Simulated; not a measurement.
Rows from a G0W0 calculation on SiS2 (layers cut from the bulk crystal) (G0W0 on PBE, plane waves, PAW; PAW set soft_1; 2×2×1 mesh, 423 empty bands, screening to 27 eV, PAW set soft_1 files), in eV. Spin-orbit coupling is left out.

```csv
row,k,band,start,Σx,Σc at the solution,Vxc
A,"(-0.500, -0.500, 0.000)",c1,-2.477,-8.625,-3.122,-13.388
B,"(0.000, -0.500, 0.000)",c3,-2.622,-8.442,-3.057,-13.078
C,"(0.000, -0.500, 0.000)",v1,-6.675,-17.989,2.495,-14.821
D,"(-0.500, -0.500, 0.000)",v1,-6.520,-17.991,2.496,-14.820
E,"(0.000, -0.500, 0.000)",c1,-3.176,-7.478,-3.097,-12.002
F,"(-0.500, -0.500, 0.000)",c3,-2.338,-8.138,-3.278,-13.016
```

Work out each quasiparticle level and how far it moved.

The quasiparticle equation reads E = start + Σx + Σc(E) − Vxc.

```csv
row,E (eV),shift (eV)
A,-0.835,+1.642
B,-1.042,+1.580
C,-7.348,−0.673
D,-7.195,−0.675
E,-1.749,+1.427
F,-0.738,+1.600
```

Limits: not at the basis limit; coarse mesh for a sheet.

Measured cost: 2.6 min on 4 threads of Arm Neoverse V1, shared host (G0W0, PBE, SiS2, 12 atoms, k-mesh 2×2×1, cutoff 420 eV, 423 empty bands, screening cutoff 27 eV, contour deformation).

[Paths, hosts, dates, memory and timing lines, banners, echoed tables and standing remarks are left out of the program output.]

[Logs are printed without paths, hosts, clocks, repeated set-up lines and the standing remarks that a program may print on its own settings, such as how far it seeks lower states.]

[Runs of the session that timed out or met a known fault of the program may be left out.]

[Cells called generated may have been cut or substituted from an entry of the Crystallography Open Database or the Materials Project.]

[Hosts, paths, dates, database ids (printed as entryN), source tags and the programs' standing remarks are cut or masked in the printed files.]
